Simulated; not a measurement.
## How many bands does the GW gap of AgSbO3 (Fd-3m) need?

How do accuracy and time trade against each other in G0W0 on AgSbO3 (Fd-3m)?

Program: an electronic-structure code. Level of theory: G0W0 on LDA, plane waves, PAW. Results are calculated unless marked as measured.

In doubt: one-shot GW on d or f shells is unsure, so the values of those runs are not to be relied on.

### 1. The structure

Symmetry: Fd-3m, No. 227, cubic system. Conventional cell: a = 10.244 Å, b = 10.244 Å, c = 10.244 Å, α = 90.00°, β = 90.00°, γ = 90.00°. Nearest to Ag lie 6 O at 2.56 Å. Sb has 6 O at 1.96 Å nearest. Nearest to O lie 2 Sb at 1.96 Å and 2 Ag at 2.56 Å. Farther neighbours and most contacts between anions are not listed.

The cell and positions come from the Crystallography Open Database and are kept as given unless a step says otherwise. Spin-orbit coupling is left out unless a step names it. The default PAW set here is soft_2. Its files were made with PBE.

### 2. 148 empty bands, screening to 39 eV

Now the one-shot GW correction: screening in the RPA, then the self-energy of the levels asked for.

The input, input.yaml:

```yaml
crystal:
  lattice:
    - [0.0, 5.12212, 5.12212]
    - [5.12212, 0.0, 5.12212]
    - [5.12212, 5.12212, 0.0]
  atoms:
    - { symbol: Ag, position: [0.125, 0.125, 0.125] }
    - { symbol: Ag, position: [0.625, 0.125, 0.125] }
    - { symbol: Ag, position: [0.125, 0.125, 0.625] }
    - { symbol: Ag, position: [0.125, 0.625, 0.125] }
    - { symbol: Sb, position: [0.625, 0.625, 0.625] }
    - { symbol: Sb, position: [0.125, 0.625, 0.625] }
    - { symbol: Sb, position: [0.625, 0.625, 0.125] }
    - { symbol: Sb, position: [0.625, 0.125, 0.625] }
    - { symbol: O, position: [0.551006, 0.948994, 0.948994] }
    - { symbol: O, position: [0.698994, 0.301006, 0.698994] }
    - { symbol: O, position: [0.948994, 0.551006, 0.551006] }
    - { symbol: O, position: [0.301006, 0.698994, 0.301006] }
    - { symbol: O, position: [0.948994, 0.551006, 0.948994] }
    - { symbol: O, position: [0.698994, 0.698994, 0.301006] }
    - { symbol: O, position: [0.551006, 0.948994, 0.551006] }
    - { symbol: O, position: [0.301006, 0.301006, 0.698994] }
    - { symbol: O, position: [0.698994, 0.301006, 0.301006] }
    - { symbol: O, position: [0.948994, 0.948994, 0.551006] }
    - { symbol: O, position: [0.301006, 0.698994, 0.698994] }
    - { symbol: O, position: [0.551006, 0.551006, 0.948994] }
kpoints:
  mp_grid: { grid: [2, 2, 2] }
hamiltonian:
  xc: lda
scf:
  occupations: { method: fixed }
gw:
  n_empty_bands: 148
  ecut_chi: 39
  qp_bands: [v4, c4]
  qp_kpoints: band_edges
  screening: { model: contour_deformation }
```

Command:

```bash
dft run input.yaml --threads 24 --pin off --max-ram 82944MiB --backend cuda --events-out ev --progress --plain --runs-dir out --devices 1 --max-vram 78GiB
```

Numbers of over 12 decimals in the logs are rounded to 6 here.

The program printed:

```text
GPUs: using 1 of 1 available (devices: 1).
Engine: dft, aarch64-unknown-linux-gnu
Pseudopotentials: kind: paw
Pseudopotential: Ag, paw, valence charge 19, recommended cutoff 420 eV (normal), Ag.paw
Pseudopotential: Sb, paw, valence charge 15, recommended cutoff 420 eV (normal), Sb.paw
Pseudopotential: O, paw, valence charge 6, recommended cutoff 420 eV (normal), O.paw
Functional definition: SPW92
  exchange = slater_x
  correlation = pw_c
[...]
Crystal: 20 atoms, lattice volume = 268.769 Å³
Basis set: ecut = 420 eV, 5209 PW (Γ)
Bands: 125, of which v1, the nominal top of the filled ones, is band 104 counted from 1 (103 counted from 0)
Symmetry: 48 space group operations
Space group: Fd-3m (ITA 227), of the structure as read, at distance tolerance 6.5e-5 Å
k-points: 3 of 8
Non-local potential: Ag, projectors of the file, l = 0: 3, l = 1: 2, l = 2: 2, l = 3: 1
Non-local potential: Sb, projectors of the file, l = 0: 2, l = 1: 2, l = 2: 2, l = 3: 2
Non-local potential: O, projectors of the file, l = 0: 2, l = 1: 2, l = 2: 1
PAW form: soft (Blöchl's): semilocal exchange-correlation on the pseudo side does not see the compensation charge
PAW frozen core: Ag, regenerated for the run's functional, and the local potential with it (the file was generated under x = pbe(κ = 0.804, μ = 0.219515), c = pbe(β = 0.066725))
PAW frozen core: Sb, regenerated for the run's functional, and the local potential with it (the file was generated under x = pbe(κ = 0.804, μ = 0.219515), c = pbe(β = 0.066725))
PAW frozen core: O, regenerated for the run's functional, and the local potential with it (the file was generated under x = pbe(κ = 0.804, μ = 0.219515), c = pbe(β = 0.066725))
PAW one-centre angular grid: Ag, 590 points (default); XC on 64 Gauss nodes
PAW one-centre angular grid: Sb, 590 points (default); XC on 64 Gauss nodes
PAW one-centre angular grid: O, 110 points (default); XC on 64 Gauss nodes
Initial density: superposition of atomic densities (neutral atoms: chi_scale 0, normalization atom), corrected by the library's trained network
Initial wavefunctions: pseudopotential atomic-orbital guess
[...]
Functional: x = slater, c = lda
SCF iter   1: F=—  HF=-61827.770398 eV  |F-HF|=—  |Δ(HF+E_count)|=         —  Δρ=1.69e-2  dr2=6.41e-1  ethr=1.77e-3  ⟨swp⟩=4.0  Hψ=1318  notcnv=0  defer=57
preconditioner: auto → Resta (q_TF=auto, 2.614 Å⁻¹)  ε∞=4.0  [insulator: Δε(μ)=0.229 eV  Ē_g=17.418 eV  n_scr=64 (ndim 8)  ℏωp=30.0 eV  f_vac=0.075  ε∞_Penn≈4.0]
SCF iter   2: F=—  HF=-61827.585874 eV  |F-HF|=—  |Δ(HF+E_count)|=   1.85e-1  Δρ=4.12e-3  dr2=2.02e-2  ethr=3.08e-4  ⟨swp⟩=2.0  Hψ=593  notcnv=0  defer=57
SCF iter   3: F=—  HF=-61827.579214 eV  |F-HF|=—  |Δ(HF+E_count)|=   6.66e-3  Δρ=1.92e-3  dr2=5.02e-3  ethr=9.71e-6  ⟨swp⟩=2.0  Hψ=605  notcnv=0  defer=57
SCF iter   4: F=—  HF=-61827.577373 eV  |F-HF|=—  |Δ(HF+E_count)|=   1.84e-3  Δρ=2.94e-4  dr2=2.13e-4  ethr=2.41e-6  ⟨swp⟩=3.0  Hψ=636  notcnv=0  defer=57
SCF iter   5: F=—  HF=-61827.577335 eV  |F-HF|=—  |Δ(HF+E_count)|=   3.80e-5  Δρ=1.23e-4  dr2=3.38e-5  ethr=1.02e-7  ⟨swp⟩=2.0  Hψ=634  notcnv=0  defer=40
SCF iter   6: F=—  HF=-61827.577334 eV  |F-HF|=—  |Δ(HF+E_count)|=   1.50e-6  Δρ=3.35e-5  dr2=3.51e-6  ethr=1.62e-8  ⟨swp⟩=2.0  Hψ=634  notcnv=0  defer=40
SCF iter   7: F=—  HF=-61827.577334 eV  |F-HF|=—  |Δ(HF+E_count)|=   4.79e-7  Δρ=7.01e-6  dr2=1.61e-7  ethr=1.69e-9  ⟨swp⟩=2.0  Hψ=399  notcnv=0  defer=40
SCF iter   8: F=-61827.577334 eV  HF=-61827.577334 eV  |F-HF|=2.47e-10  |Δ(HF+E_count)|=   3.13e-8  Δρ=1.19e-6  dr2=3.58e-9  ethr=4.81e-11  ⟨swp⟩=11.3  Hψ=1479  notcnv=0
SCF 1 converged in 8 iterations: F = -61827.577334 eV  dr2 = 3.58e-9
  greatest PAW one-centre occupation: 1.002 electrons in one spin orbital (limit 2), on the Ag atom at site 2 (counted from 0), in its partial waves of l = 0
[...]
NSCF: frozen V_eff on 3 k-points
[...]
SCF converged after 8 iterations
[...]
k-point 2: bands = ["-79.6181", "-79.6181", "-79.6180", "-79.6180", "-43.3677", "-43.3677", "-43.3645", "-43.3645", "-43.1333", "-43.1333", "-43.1325", "-43.1325", "-43.1322", "-43.1322", "-43.1314", "-43.1314", "-19.6905", "-19.6905", "-19.6252", "-19.6252", "-19.6225", "-19.6225", "-19.5570", "-19.5570", "-19.3804", "-19.3804", "-19.3642", "-19.3642", "-19.3557", "-19.3557", "-19.3504", "-19.3504", "-19.3441", "- [...]
--- G₀W₀: contour deformation, 8 samples at zero and on the imaginary axis and 2 off it, 8 q-points, 148 empty bands' worth ---
  eigenvalues of the whole cell's RPA ε∞ on this k-mesh (on a slab, of 1 + 4πα/V) = 5.1541, 5.1541, 5.1541; static W/v taken at q = 0 is 0.194019
  bands read: the sum over 252 bands ends inside a degenerate multiplet in 1 slot, whose members it reads at an even weight; the widest, k=0: bands 252 to 253 (counted from 1) at 1/2 each
  gw.qp_kpoints: band_edges: 3 of 3 stored k-points solved, in 1 pass; an edge of the gap read off the rows below is read off those points alone
  `?` marks the rows in doubt; gw_qp.tsv's column doubts and the gw_qp event give each row's grounds
    ik  band        ε_KS         Σx   Σc(E_QP)       V_xc       Z   E_QP_lin       E_QP  E_QP is
     0   101      9.2500   -32.4237     5.2837   -26.7111  0.7427     8.8156     8.8211  root
     0   102      9.3574   -32.0031     5.4859   -26.0744  0.7420     8.9092     8.9146  root
     0   103      9.3574   -32.0031     5.4859   -26.0744  0.7420     8.9092     8.9146  root
     0   104      9.3574   -32.0031     5.4859   -26.0744  0.7420     8.9092     8.9146  root
     0   105      9.7209   -14.6273    -3.0371   -18.9446  0.8072    11.0297    11.0012  root
     0   106     12.0854    -4.8603    -3.5643    -9.2958  0.8089    12.9720    12.9565  root
     0   107     12.2230   -13.3232    -3.4645   -18.4614  0.7946    13.9712    13.8967  root
     0   108     14.4469   -11.0926    -4.3364   -17.1663  0.7794    16.2883    16.1843  root ?
     1   101      9.2078   -32.2095     5.3162   -26.4727  0.7416     8.7818     8.7873  root
     1   102      9.2493   -32.4641     5.4121   -26.5941  0.7408     8.7849     8.7914  root
     1   103      9.2493   -32.4641     5.4121   -26.5941  0.7408     8.7849     8.7914  root
     1   104      9.3529   -31.6999     5.4535   -25.8316  0.7423     8.9333     8.9381  root
     1   105     11.8397   -12.8380    -3.2647   -17.5138  0.7954    13.2952    13.2508  root
     1   106     12.0369   -13.6708    -2.9548   -17.8919  0.7855    13.3381    13.3033  root
     1   107     12.7303   -12.2500    -3.4723   -17.2589  0.7896    14.3278    14.2669  root
     1   108     13.5611   -15.2698    -3.7910   -21.0596  0.7852    15.7005    15.5599  root ?
     2   101      9.1709   -31.5938     5.3747   -25.7998  0.7400     8.7461     8.7516  root
     2   102      9.1709   -31.5938     5.3747   -25.7998  0.7400     8.7461     8.7516  root
     2   103      9.3027   -32.1796     5.3815   -26.3786  0.7423     8.8783     8.8833  root
     2   104      9.3027   -32.1796     5.3815   -26.3786  0.7423     8.8783     8.8833  root
     2   105     12.1894   -12.9705    -3.1614   -17.4508  0.7880    13.5479    13.5083  root
     2   106     12.1894   -12.9705    -3.1614   -17.4508  0.7880    13.5479    13.5083  root
     2   107     13.0422   -14.5674    -3.6479   -20.0717  0.7884    15.0058    14.8985  root ?
     2   108     13.0422   -14.5674    -3.6479   -20.0717  0.7884    15.0058    14.8985  root ?
```

Elapsed: 1.9 s, on 1 × NVIDIA GB200 (shared by 2 runs) with 24 threads of Arm Neoverse V2, shared host; peak memory 1.5 GiB; 4.9 s of CPU time.

This step gave:

| Item | Value |
| --- | --- |
| bands summed | 252 |
| RPA ε∞ on this mesh (eigenvalues) | 5.154, 5.154, 5.154 |
| plane waves in the screening matrix | 169 |
| q-points in the mesh | 8 |
| G0W0 gap on the mesh | 2.063 eV |
| k of the valence top | 0, 0, -0.5 |
| k of the conduction bottom | 0, 0, 0 |
| starting gap on the mesh | 0.3636 eV |
| Z at the valence top | 0.7423 |
| Z at the conduction bottom | 0.8072 |
| least direct G0W0 gap on the computed points | 2.087 eV |

The gap on the mesh goes from 0.36 eV to 2.06 eV, a correction of +1.70 eV. Between the two edge states, bare exchange in place of the xc potential would open the gap by 10.19 eV, and correlation takes back 8.49 eV.

### 3. 420 empty bands, screening to 78 eV

Another rung: the empty bands reach about as high as the screening cutoff, so the two stay in balance.

Changes to input.yaml since step 2:

```diff
@@ -33,4 +33,4 @@
 gw:
-  n_empty_bands: 148
-  ecut_chi: 39
+  n_empty_bands: 420
+  ecut_chi: 78
   qp_bands: [v4, c4]
```

The program printed:

```text
GPUs: using 1 of 1 available (devices: 1).
[...]
Crystal: 20 atoms, lattice volume = 268.769 Å³
Basis set: ecut = 420 eV, 5209 PW (Γ)
Bands: 125, of which v1, the nominal top of the filled ones, is band 104 counted from 1 (103 counted from 0)
Symmetry: 48 space group operations
[...]
k-points: 3 of 8
[...]
SCF iter   1: F=—  HF=-61827.770398 eV  |F-HF|=—  |Δ(HF+E_count)|=         —  Δρ=1.69e-2  dr2=6.41e-1  ethr=1.77e-3  ⟨swp⟩=4.0  Hψ=1318  notcnv=0  defer=57
[...]
SCF iter   8: F=-61827.577334 eV  HF=-61827.577334 eV  |F-HF|=2.47e-10  |Δ(HF+E_count)|=   3.13e-8  Δρ=1.19e-6  dr2=3.58e-9  ethr=4.81e-11  ⟨swp⟩=11.3  Hψ=1479  notcnv=0
SCF 1 converged in 8 iterations: F = -61827.577334 eV  dr2 = 3.58e-9
[...]
NSCF: frozen V_eff on 3 k-points
[...]
SCF converged after 8 iterations
[...]
0   101      9.2500   -32.4237     5.2353   -26.7111  0.7369     8.7659     8.7727  root
     0   102      9.3574   -32.0031     5.4521   -26.0744  0.7363     8.8747     8.8809  root
     0   103      9.3574   -32.0031     5.4521   -26.0744  0.7363     8.8747     8.8809  root
     0   104      9.3574   -32.0031     5.4521   -26.0744  0.7363     8.8747     8.8809  root
     0   105      9.7209   -14.6273    -3.2733   -18.9446  0.8011    10.7807    10.7649  root
     0   106     12.0854    -4.8603    -3.8230    -9.2958  0.8116    12.7048    12.6979  root
     0   107     12.2230   -13.3232    -3.7901   -18.4614  0.7903    13.6104    13.5710  root
     0   108     14.4469   -11.0926    -4.7116   -17.1663  0.7764    15.8685    15.8090  root
[...]
2   105     12.1894   -12.9705    -3.3979   -17.4508  0.7840    13.2955    13.2718  root
     2   106     12.1894   -12.9705    -3.3979   -17.4508  0.7840    13.2955    13.2718  root
     2   107     13.0422   -14.5674    -3.9633   -20.0717  0.7825    14.6420    14.5831  root
     2   108     13.0422   -14.5674    -3.9633   -20.0717  0.7825    14.6420    14.5831  root
```

Elapsed: 3 s, on 1 × NVIDIA GB200 (shared by 2 runs) with 24 threads; peak memory 1.6 GiB.

Numbers from this step:

```yaml
bands_summed: 524
rpa_eps_infinity_on_this_mesh_eigenvalues: 5.200, 5.200, 5.200
plane_waves_in_the_screening_matrix: 411
q_points_in_the_mesh: 8
g0w0_gap_on_the_mesh: 1.861 eV
k_of_the_valence_top: 0, 0, -0.5
k_of_the_conduction_bottom: 0, 0, 0
starting_gap_on_the_mesh: 0.3636 eV
z_at_the_valence_top: 0.7364
z_at_the_conduction_bottom: 0.8011
least_direct_g0w0_gap_on_the_computed_points: 1.884 eV
```

Against the run with 2×2×2 mesh, 148 empty bands, screening to 39 eV, the gap moves by −0.20 eV.

### 4. 904 empty bands, screening to 130 eV

Changes to input.yaml since step 3:

```diff
@@ -33,4 +33,4 @@
 gw:
-  n_empty_bands: 420
-  ecut_chi: 78
+  n_empty_bands: 904
+  ecut_chi: 130.0
   qp_bands: [v4, c4]
```

The program printed:

```text
GPUs: using 1 of 1 available (devices: 1).
[...]
Crystal: 20 atoms, lattice volume = 268.769 Å³
Basis set: ecut = 420 eV, 5209 PW (Γ)
Bands: 125, of which v1, the nominal top of the filled ones, is band 104 counted from 1 (103 counted from 0)
Symmetry: 48 space group operations
[...]
k-points: 3 of 8
[...]
0   107     12.2230   -13.3232    -4.0187   -18.4614  0.7875    13.3670    13.3425  root
     0   108     14.4469   -11.0926    -4.9184   -17.1663  0.7749    15.6424    15.6023  root
[...]
2   105     12.1894   -12.9705    -3.5723   -17.4508  0.7810    13.1131    13.0974  root
     2   106     12.1894   -12.9705    -3.5723   -17.4508  0.7810    13.1131    13.0974  root
     2   107     13.0422   -14.5674    -4.2252   -20.0717  0.7784    14.3568    14.3212  root
     2   108     13.0422   -14.5674    -4.2252   -20.0717  0.7784    14.3568    14.3212  root
[key lines of the parts left out:]
SCF converged after 8 iterations
```

Elapsed: 5.3 s, on 1 × NVIDIA GB200 (shared by 2 runs) with 24 threads; peak memory 1.9 GiB.

This step gave:

```
bands summed                                 : 1008
RPA ε∞ on this mesh (eigenvalues)            : 5.124, 5.124, 5.124
plane waves in the screening matrix          : 893
G0W0 gap on the mesh                         : 1.958 eV
k of the valence top                         : 0, 0, -0.5
k of the conduction bottom                   : 0, 0, 0
starting gap on the mesh                     : 0.3636 eV
least direct G0W0 gap on the computed points : 1.977 eV
```

Against the run with 2×2×2 mesh, 420 empty bands, screening to 78 eV, the gap moves by +0.10 eV.

(Continued in part 2 of 2.)

[Paths, hosts, dates, memory and timing lines, banners, echoed tables and standing remarks are left out of the program output.]

[Logs are printed without paths, hosts, clocks, repeated set-up lines and the standing remarks that a program may print on its own settings, such as how far it seeks lower states.]

[Runs of the session that timed out or met a known fault of the program may be left out.]

[Cells called generated may have been cut or substituted from an entry of the Crystallography Open Database or the Materials Project.]

[Hosts, paths, dates, database ids (printed as entryN), source tags and the programs' standing remarks are cut or masked in the printed files.]
